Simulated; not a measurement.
# Polarisability and absorbance of two-dimensional ZnH2S2 (model structure), part 2 of 2

Wanted: the polarisability per area and the absorbance of a ZnH2S2 (model structure) sheet. The cell was made here by substitution or stacking, whether or not such a phase is known.

DFT, PBE, plane-wave PAW, default files, scalar-relativistic, independent-particle optical response without local fields.

So far: Set-up; Relaxation.

### Step 3. Ground state and bands

The self-consistent density comes first; it also tells whether there is a gap, which decides the occupations and the need for a Drude term.

This step: DFT, PBE, plane-wave PAW, default files, scalar-relativistic, ground state.

The cell differs from the one that the last finished run ended in (c 33.698 → 20.100 Å).

input.yaml reads:

```yaml
crystal:
  lattice:
    - [3.8997978137, -2.8e-09, 0.0]
    - [-1.9498989044, 3.3773239777, 0.0]
    - [0.0, 0.0, 20.1]
  atoms:
    - { symbol: Zn, position: [0.3333333333, 0.6666666667, 0.5] }
    - { symbol: S, position: [0.0, 0.0, 0.5595810355] }
    - { symbol: S, position: [0.6666666667, 0.3333333333, 0.4404189645] }
    - { symbol: H, position: [0.0, 0.0, 0.6269864253] }
    - { symbol: H, position: [0.6666666667, 0.3333333333, 0.3730135747] }
kpoints:
  mp_grid: { grid: [8, 8, 1] }
  band_path:
    path:
      - [0.0, 0.0, 0.0]
      - [0.5, 0.0, 0.0]
      - [0.33333333, 0.33333333, 0.0]
      - [0.0, 0.0, 0.0]
    npoints: 20
scf:
  occupations: { method: fermi_dirac, width: 0.05 }
  n_extra_bands: 9
hamiltonian:
  xc: pbe
  pseudopotentials: { kind: paw }
output:
  forces: true
  stress: true
  populations: true
  write_bands: true
  write_density: true
  write_potential: true
  elf: true
  volumetric_format: npy
```

Started as:

```sh
dft run input.yaml --threads 4 --pin off --max-ram 8192MiB --backend cpu --events-out ev --progress --plain --runs-dir out
```

Numbers of over 12 decimals in the logs are rounded to 6 here.

The log of the run:

```text
[...]
Crystal: 5 atoms, lattice volume = 264.735 Å³
Basis set: ecut = 420 eV, 5227 PW (Γ), exchange–correlation on 54×54×270 points (8 copies of the dense FFT grid, shifted against one another)
Bands: 22, of which v1, the nominal top of the filled ones, is band 13 counted from 1 (12 counted from 0)
Symmetry: 12 space group operations
[...]
k-points: 10 of 64
[...]
SCF iter   1: F=—  HF=-5156.143700 eV  |F-HF|=—  |Δ(HF+E_count)|=         —  Δρ=1.27e-3  dr2=1.54e-2  ethr=1.77e-3  ⟨swp⟩=7.0  Hψ=1347  notcnv=0  defer=3
[...]
SCF iter   7: F=-5156.142523 eV  HF=-5156.142523 eV  |F-HF|=4.40e-8  |Δ(HF+E_count)|=   1.97e-7  Δρ=5.03e-6  dr2=6.07e-8  ethr=3.85e-10  ⟨swp⟩=19.0  Hψ=1930  notcnv=0
the search or the solves at the SCF's close seem to have found levels that the self-consistency loop had missed (the run counts 1). By its estimate they hold under 1e-12 electrons; where the run keeps them, the occupations were computed again with them
SCF 1 converged in 7 iterations: F = -5156.142523 eV  dr2 = 6.07e-8
[...]
NSCF: frozen V_eff on 61 k-points
WARN: The output density's exchange-correlation potential varies sharply where the density is thin. Do not read a vacuum level from v_tot or v_xc, or from such a field of the output density. On a cell that repeats whose density bears no net charge and no dipole along the vacuum's axis use v_es (v_loc + v_h of the components); under efield.dipole_correction with no amplitude use v_es + v_field, which holds any externa [...]
SCF converged after 7 iterations
Free energy (F): -5156.142523 eV
[...]
Internal energy: -5156.142523 eV  (E = F + TS)
E sigma→0 (E₀):  -5156.142523 eV
Fermi energy:    -0.834875 eV
[...]
--- Forces (eV/Å), atoms counted from 1 ---
  atom   1  Zn     0.00000000     0.00000000     0.00000000
  atom   2  S     -0.00000000    -0.00000000     0.00112785
  atom   3  S      0.00000000     0.00000000    -0.00112785
  atom   4  H      0.00000000     0.00000000    -0.00239658
  atom   5  H     -0.00000000     0.00000000     0.00239658
  max |Σ_I F_I| component: 9.20e-18 eV/Å
--- Stress (GPa, compression-positive) ---
       -0.008089       0.000000       0.000000
        0.000000      -0.008089       0.000000
        0.000000       0.000000      -0.005950
  P = ⅓ Tr σ = -0.0074 GPa (-0.074 kbar)
--- Band table (eV; the first three rows and the last of 10) ---
  k-point 0: bands = [... 9 lower, -2.6819, -2.6819, -2.4988, -2.4988, 0.3666, 1.5098, 1.6458, 2.0985, ... 5 higher]
  k-point 1: bands = [... 9 lower, -3.5860, -3.1142, -2.7612, -2.2680, 0.8613, 1.7506, 2.0633, 2.2608, ... 5 higher]
  k-point 2: bands = [... 9 lower, -4.7853, -3.6729, -3.5255, -2.1704, 1.5497, 1.8137, 2.1030, 3.2037, ... 5 higher]
  k-point 9: bands = [... 9 lower, -6.3927, -4.2008, -3.8038, -3.2878, 2.0930, 2.8589, 2.9780, 4.7422, ... 5 higher]
--- Löwdin populations: 5 sites ---
  site symbol       q [e]
     0     Zn     10.7178
     1      S      6.6165
     2      S      6.6165
     3      H      0.8566
     4      H      0.8566
  spilling = 0.012919 (of n_electrons = 26.000000)
```

Run time: 2.4 s. Hardware: 4 threads of AMD EPYC 7R43, shared host; peak memory 0.62 GiB.

In the SCF lines HF is the Harris–Foulkes energy and dr2 the Hartree energy of the density residual, in eV; the loop may stop once dr2 is under the threshold and the program's other checks hold. Hψ counts applications of the Hamiltonian.

This step gave:

```
free energy                  : -5156.1425 eV
Fermi energy                 : -0.8349 eV
gap by band count            : 2.537 eV
electrons                    : 26
symmetry operations          : 12
gap on the k-mesh            : 2.537 eV
gap on the path              : 2.533 eV
least direct gap on the path : 2.862 eV
```

There is a gap, 2.53 eV on the path, so no carriers' term is needed.

Electronic bands along the path, in eV, zero at the Fermi level; v1 is the highest filled band, c1 the lowest empty one:

```tsv
point	v4	v3	v2	v1	c1	c2	c3	c4
Γ	-1.85	-1.85	-1.66	-1.66	1.20	2.35	2.48	2.93
halfway	-3.95	-2.84	-2.69	-1.34	2.38	2.65	2.94	4.04
M	-4.19	-3.75	-3.43	-1.35	1.87	3.22	3.66	5.11
halfway	-5.00	-3.56	-3.12	-1.95	2.52	3.51	3.78	5.35
K	-5.92	-3.21	-2.82	-2.82	3.06	3.79	3.79	5.77
halfway	-4.25	-3.55	-2.00	-1.93	2.67	2.95	3.06	4.31
Γ	-1.85	-1.85	-1.66	-1.66	1.20	2.35	2.48	2.93
```

ELF in the ca plane at fractional y = 0.000, with atoms of S and H within 0.2 Å of it. It is the smooth field of the valence electrons, not physical close to the nuclei.

Ten even steps from '0' (0.00 × 1e-1) to '9' (9.97 × 1e-1), each cell a mean:
```
00000000000000000000000157524899997300000000
00000000000000000001110047887778874100000000
00000000000000000123442125787543321000000000
00000000000000011235774111343210000000000000
00000000000000122346885211110000000000000000
00000000000000122246774211121000000000000000
00000000000000001125663113576421100000000000
00000000000000000012321126887656652000000000
00000000000000000000000148866789986200000000
00000000000000000000000156303899997310000000
```
Atoms in or near the plane, at fractional coordinates: S at (0.56, 0.00), H at (0.63, 0.00).

Valence density in the ca plane at fractional y = 0.000, with atoms of S and H within 0.2 Å of it. It is the smooth field of the valence electrons, not physical close to the nuclei.

Ten steps, logarithmic in the rise over the least value, from '0' (0.0 e/Å³) to '9' (1.5 e/Å³), each cell a mean:
```
00000000000000000011222468989998631000000000
00000000000000000122333457998765420000000000
00000000000000001234454456776543210000000000
00000000000000012345666555554321000000000000
00000000000000012346676655433210000000000000
00000000000000012345676655443211000000000000
00000000000000011234555555665432100000000000
00000000000000001123444457887654310000000000
00000000000000000112223468999887521000000000
00000000000000000011122468868999631000000000
```
Atoms in or near the plane, at fractional coordinates: S at (0.56, 0.00), H at (0.63, 0.00).

### Step 4. Spectrum

The spectrum is a sum over vertical transitions between filled and empty bands at the fixed density, so many empty bands are needed.

This step: DFT, PBE, plane-wave PAW, default files, scalar-relativistic, independent-particle optical response without local fields.

input.yaml, the sections that differ from step 3:

```yaml
kpoints:
  mp_grid: { grid: [8, 8, 1] }
scf:
  occupations: { method: fixed }
output:
  optics:
    e_range: [0, 20]
    de: 0.05
    sigma: 0.05
    nscf_kmesh: { grid: [12, 12, 1] }
    bands: { spectra_wanted_up_to: 20 }
# crystal, hamiltonian: as in step 3
```

The log of the run:

```text
[...]
Crystal: 5 atoms, lattice volume = 264.735 Å³
Basis set: ecut = 420 eV, 5227 PW (Γ)
Bands: 18, of which v1, the nominal top of the filled ones, is band 13 counted from 1 (12 counted from 0)
Symmetry: 12 space group operations
[...]
k-points: 10 of 64
[...]
SCF iter   1: F=—  HF=-5156.144167 eV  |F-HF|=—  |Δ(HF+E_count)|=         —  Δρ=1.27e-3  dr2=1.52e-2  ethr=1.77e-3  ⟨swp⟩=4.7  Hψ=892  notcnv=0  defer=26
[...]
SCF iter  10: F=-5156.142775 eV  HF=-5156.142775 eV  |F-HF|=5.46e-12  |Δ(HF+E_count)|=  1.69e-10  Δρ=1.61e-8  dr2=5.91e-13  ethr=1.00e-12  ⟨swp⟩=9.9  Hψ=939  notcnv=0
SCF 1 converged in 10 iterations: F = -5156.142775 eV  dr2 = 5.91e-13
[...]
output.optics: what the bands over the 96 summed would add to eps1, eps2 and the energy-loss function is held between a lower and an upper bound (6 Lanczos steps). eps1, eps2 and their loss function (loss_summed_bands) are given on every row as the summed bands alone make them. Along an axis, on a row where the two bounds hold the loss function to about 1 % of the greater of itself and 0.5 % of |1/eps|, its cell (loss_completed) is given, with the completed eps1 and eps2 that it is formed of (a cell that is left empty reads nan in the table and null in the record). The two bounds hold it so along every axis on all 401 rows up to 20.000 eV. [rest of the remark cut]
SCF converged after 10 iterations
Free energy (F): -5156.142775 eV
[...]
Internal energy: -5156.142775 eV  (E = F + TS)
E sigma→0 (E₀):  -5156.142775 eV
Fermi energy:    -2.170472 eV
[...]
--- Band table (eV; the first three rows and the last of 10) ---
  k-point 0: bands = [... 9 lower, -2.6820, -2.6820, -2.4989, -2.4989, 0.3669, 1.5098, 1.6467, 2.0808, ... 1 higher]
  k-point 1: bands = [... 9 lower, -3.5861, -3.1142, -2.7613, -2.2681, 0.8618, 1.7517, 2.0620, 2.2522, ... 1 higher]
  k-point 2: bands = [... 9 lower, -4.7853, -3.6730, -3.5256, -2.1705, 1.5499, 1.8140, 2.1040, 3.1616, ... 1 higher]
  k-point 9: bands = [... 9 lower, -6.3928, -4.2008, -3.8038, -3.2879, 2.0930, 2.8592, 2.9783, 4.7425, ... 1 higher]
```

Run time: 18 s. Hardware: 4 threads; peak memory 1.4 GiB; 68 s of CPU time.

Read-outs, printed or worked out from the files:

```
static polarisability along x                         : 2.038 Å
onset (0.5 % absorbance, or the direct gap if higher) : 2.866 eV
strongest absorbance peak                             : 5.300 eV
peak absorbance                                       : 26.55 %
least direct gap on the mesh                          : 2.866 eV
bands summed                                          : 96
spectra valid up to                                   : 26.34 eV
program's estimate of the k-sum error in Im epsilon   : 0.05 %
electrons in the f-sum                                : 14.99
```

The absorbance of the free sheet, E ∥ x or y has structure finer than the step of the table below, so its rows give means over 0.5 eV, whole bins alone (the curve runs from 0 to 20 eV). Peaks (eV: height): 5.30: 26.6, 6.60: 16.3, 10.80: 9.33, 13.50: 9.86.

The absorbance of the free sheet, E ∥ x or y by photon energy; means over each step:

```tsv
photon energy (eV)	absorbance of the free sheet, E ∥ x or y (%)
2.5	6.3e-5
3.0	1.48
3.5	2.06
4.0	3.62
4.5	6.17
5.0	9.42
5.5	13.7
6.0	7.15
6.5	11.4
7.0	11.9
7.5	8.93
8.0	10.3
8.5	9.70
9.0	8.37
9.5	8.79
10.0	8.99
10.5	7.15
11.0	6.74
11.5	5.40
12.0	6.27
12.5	6.72
13.0	6.95
13.5	7.40
14.0	4.23
14.5	3.21
15.0	3.21
15.5	3.21
16.0	2.85
16.5	3.47
17.0	3.33
17.5	2.56
18.0	2.41
18.5	2.37
19.0	2.05
19.5	2.20
```

The Im polarisability per area, E ∥ x or y has structure finer than the step of the table below, so its rows give means over 0.5 eV, whole bins alone (the curve runs from 0 to 20 eV). Peaks (eV: height): 5.30: 11.1, 6.60: 4.68.

The Im polarisability per area, E ∥ x or y by photon energy; means over each step:

```tsv
photon energy (eV)	Im polarisability per area, E ∥ x or y (Å)
2.5	3.6e-5
3.0	0.770
3.5	0.949
4.0	1.47
4.5	2.30
5.0	3.32
5.5	4.81
6.0	2.02
6.5	3.16
7.0	3.05
7.5	2.06
8.0	2.25
8.5	1.99
9.0	1.60
9.5	1.60
10.0	1.56
10.5	1.16
11.0	1.04
11.5	0.780
12.0	0.878
12.5	0.907
13.0	0.906
13.5	0.936
14.0	0.498
14.5	0.360
15.0	0.348
15.5	0.337
16.0	0.289
16.5	0.342
17.0	0.318
17.5	0.236
18.0	0.216
18.5	0.207
19.0	0.173
19.5	0.181
```

Table of Re polarisability per area, E ∥ x or y by photon energy:

```tsv
photon energy (eV)	Re polarisability per area, E ∥ x or y (Å)
0.0	2.04
0.5	2.06
1.0	2.11
1.5	2.21
2.0	2.38
2.5	2.71
3.0	3.38
3.5	2.77
4.0	4.50
4.5	3.58
5.0	3.91
5.5	-0.905
6.0	0.275
6.5	1.94
7.0	-0.914
7.5	-0.406
8.0	-0.373
8.5	-0.778
9.0	-0.629
9.5	-0.621
10.0	-0.680
10.5	-1.03
11.0	-1.02
11.5	-0.583
12.0	-0.597
12.5	-0.531
13.0	-0.589
13.5	-0.978
14.0	-0.890
14.5	-0.721
15.0	-0.600
15.5	-0.597
16.0	-0.533
16.5	-0.412
17.0	-0.539
17.5	-0.514
18.0	-0.407
18.5	-0.445
19.0	-0.424
19.5	-0.425
20.0	-0.376
```

### Step 5. Static response with local fields

A static field by perturbation theory: the induced potential is included, and the Born charges come with it.

This step: DFT, PBE, plane-wave PAW, default files, scalar-relativistic, static field response by perturbation theory with local fields.

input.yaml, the sections that differ from step 4:

```yaml
crystal:
  lattice:
    - [3.8997978137, -2.8e-09, 0.0]
    - [-1.9498989044, 3.3773239777, 0.0]
    - [0.0, 0.0, 20.1]
  atoms:
    - { symbol: Zn, position: [0.3333333333, 0.6666666667, 0.5] }
    - { symbol: S, position: [0.0, 0.0, 0.5595810355] }
    - { symbol: S, position: [0.6666666667, 0.3333333333, 0.4404189645] }
    - { symbol: H, position: [0.0, 0.0, 0.6269864253] }
    - { symbol: H, position: [0.6666666667, 0.3333333333, 0.3730135747] }
  periodic: [true, true, false]
dielectric: {}
# kpoints, scf, hamiltonian: as in step 4
# output: removed
```

The log of the run:

```text
[...]
Warning: crystal.symmetry: narrowed to the stabiliser of the run's FFT grids — unitary ops 12 → 6. A dielectric: run reduces its k-points by its symmetry operations and, unless it solves one direction alone, fills in the field directions that it does not solve by them, which is exact only for operations that map its FFT grids onto themselves: under any other, a row that it fills in would bear another direction's share of the grids' error, or an atom's Born charges a like atom's. Excluded: 6 operations. The run can therefore solve more perturbations, solve them on more k-points, or both, and cost more. [rest of the remark cut]
[...]
Crystal: 5 atoms, lattice volume = 447.938 Å³
Basis set: ecut = 420 eV, 8897 PW (Γ), exchange–correlation on 54×54×480 points (8 copies of the dense FFT grid, shifted against one another)
Bands: 18, of which v1, the nominal top of the filled ones, is band 13 counted from 1 (12 counted from 0)
Symmetry: 12 space group operations
k-points: 21 of 64 (irreducible under 2 space group operations, time reversal used)
[...]
SCF iter   1: F=—  HF=-5156.143755 eV  |F-HF|=—  |Δ(HF+E_count)|=         —  Δρ=9.76e-4  dr2=1.49e-2  ethr=1.77e-3  ⟨swp⟩=5.5  Hψ=2051  notcnv=0  defer=55
[...]
SCF iter  10: F=-5156.142542 eV  HF=-5156.142542 eV  |F-HF|=0.00e0  |Δ(HF+E_count)|=   1.42e-9  Δρ=1.56e-8  dr2=1.08e-12  ethr=1.00e-12  ⟨swp⟩=2.0  Hψ=1216  notcnv=0
SCF 1 converged in 10 iterations: F = -5156.142542 eV  dr2 = 1.08e-12
[...]
DFPT response loops at Γ: preconditioner auto → none (the input reference at scf.mixing.eps_inf says where Resta's filter doesn't serve); β = 0.50; Broyden in place of MSR1
── the response to a field inside a basis, on 8×8×1 k-points: an SCF that follows is theirs, and a resumed run solves both again ──
Bands: 14, of which v1, the nominal top of the filled ones, is band 13 counted from 1 (12 counted from 0)
k-points: 20 of 64 (irreducible under 2 space group operations, time reversal used)
[...]
Eigensolver: Dense (20 Hₖ)
SCF iter   1: F=—  HF=-5156.140177 eV  |F-HF|=—  |Δ(HF+E_count)|=         —  Δρ=7.41e-5  dr2=6.89e-6  ethr=1.00e-1
[...]
SCF iter   4: F=-5156.140182 eV  HF=-5156.140182 eV  |F-HF|=1.17e-8  |Δ(HF+E_count)|=   1.72e-6  Δρ=1.94e-6  dr2=8.52e-9  ethr=9.36e-9
SCF 1 converged in 4 iterations: F = -5156.140182 eV  dr2 = 8.52e-9
[...]
SCF converged after 10 iterations
an eigenvalue changed by more than its tolerance at an iteration that met the thresholds in force, so the SCF went on 1 time: the last check found none over its tolerance
Free energy (F): -5156.142542 eV
[...]
Internal energy: -5156.142542 eV  (E = F + TS)
E sigma→0 (E₀):  -5156.142542 eV
Fermi energy:    -4.525013 eV
[...]
--- Band table (eV; the first three rows and the last of 21) ---
  k-point 0: bands = [... 9 lower, -5.0365, -5.0365, -4.8535, -4.8535, -1.9875 (-1.9875°), -0.8451 (-0.8451°), -0.7178 (-0.7179°), -0.2204, ... 1 higher]
  k-point 1: bands = [... 9 lower, -5.9406, -5.4688, -5.1158, -4.6226, -1.4924 (-1.4924°), -0.6101 (-0.6102°), -0.2894 (-0.2895°), -0.0772, ... 1 higher]
  k-point 2: bands = [... 9 lower, -7.1399, -6.0275, -5.8801, -4.5250, -0.8045 (-0.8045°), -0.5396 (-0.5396°), -0.2535 (-0.2535°), 0.8950, ... 1 higher]
  k-point 20: bands = [... 9 lower, -8.5316, -6.8314, -5.6558, -5.6134, -0.3215, 0.3688, 0.3708, 1.9573, ... 1 higher]
  ° read free of the cell's end (the report's vacuum.weakly_bound_levels)
--- Dielectric response (ions clamped): 3 representative field directions + reference, inside a basis on a mesh of 64 k-points (Σ response iterations 15) ---
  ε∞ (high-frequency dielectric tensor):
        1.708283     0.000000    -0.000000
        0.000000     1.708283    -0.000000
       -0.000000    -0.000000     1.138816
  α∞ (the layer's polarisability for a field applied outside it; Å, Gaussian; ε∞ is over the cell's 34.010 Å):
        1.916902     0.000000    -0.000000
        0.000000     1.916902    -0.000000
       -0.000000    -0.000000     0.375691
  Born effective charges Z* (e; rows j = field, columns β = displacement):
    site 0:
         2.77348    0.00000   -0.00000
         0.00000    2.77348   -0.00000
        -0.00000    0.00000    0.36149
    site 1:
        -1.26510   -0.00000    0.00000
        -0.00000   -1.26510   -0.00000
         0.00000    0.00000   -0.16093
    site 2:
        -1.26510   -0.00000    0.00000
        -0.00000   -1.26510    0.00000
         0.00000    0.00000   -0.16093
    site 3:
        -0.12164   -0.00000    0.00000
         0.00000   -0.12164    0.00000
         0.00000   -0.00000   -0.01982
    site 4:
        -0.12164   -0.00000    0.00000
         0.00000   -0.12164    0.00000
         0.00000   -0.00000   -0.01982
  Z* charge neutrality: 3.456e-3 e pre-enforcement
  solved inside a basis spanned on kpoints, on 8×8×1 k-points, its susceptibility summed on 12×12×1: ε∞ is read to err by 3.4e-3, Z* by 1.5e-2 e (field_mesh: kpoints solves on kpoints); Z* is corrected for what the basis lacks
```

Wall time 30 s (4 threads); peak memory 1.4 GiB; 1.9 min of CPU time.

Read-outs, printed or worked out from the files:

- static polarisability along x: 1.917 Å

Polarisability per area with local fields (Å):

```
1.92 0.00 0.00
0.00 1.92 0.00
0.00 0.00 0.38
```

Diagonal elements. Born, by row:

```tsv
atom	Z*xx (e)	Z*yy (e)	Z*zz (e)
Zn1	2.773	2.773	0.361
S2	-1.265	-1.265	-0.161
S3	-1.265	-1.265	-0.161
H4	-0.122	-0.122	-0.02
H5	-0.122	-0.122	-0.02
```

The principal values of the polarisability per area with local fields are 0.38, 1.92 and 1.92 Å.

### Step 6. Summary of results

* gap on the path: 2.53 eV
* least direct gap on the path: 2.86 eV
* static polarisability along x: 2.04 Å
* onset (0.5 % absorbance, or the direct gap if higher): 2.87 eV
* strongest absorbance peak: 5.30 eV
* peak absorbance: 26.6 %
* static polarisability along x (static response with local fields): 1.92 Å

**Reading.** At this level (PBE, independent particles) the ZnH2S2 sheet has a static in-plane polarisability of 2.04 Å (1.92 Å with local fields) and absorbs 0.0 % of green light at normal incidence. The gap is indirect (2.53 eV), so absorption without phonons can begin only at the direct gap of 2.86 eV. In the base run the highest peak of the absorbance is 26.6 % of normally incident light, at 5.30 eV (E ∥ x, up to 20 eV). With local fields and the functional's kernel the static response is 1.92 against 2.04 for independent particles (-6 %). In the base spectrum excitons and phonon-assisted transitions are missing, and so are local fields; PBE gaps are as a rule too small, which pulls the onset down and the polarisability up. In the base run ε includes the program's bounded estimate of what the bands above those summed add. In the base run the cell is 20.1 Å high, and the in-plane polarisability is (ε − 1) times that height over 4π; a run in another cell uses its own height.

[Logs are printed without paths, hosts, clocks, repeated set-up lines and the standing remarks that a program may print on its own settings, such as how far it seeks lower states.]

[Hosts, paths, dates, database ids (printed as entryN), source tags and the programs' standing remarks are cut or masked in the printed files.]
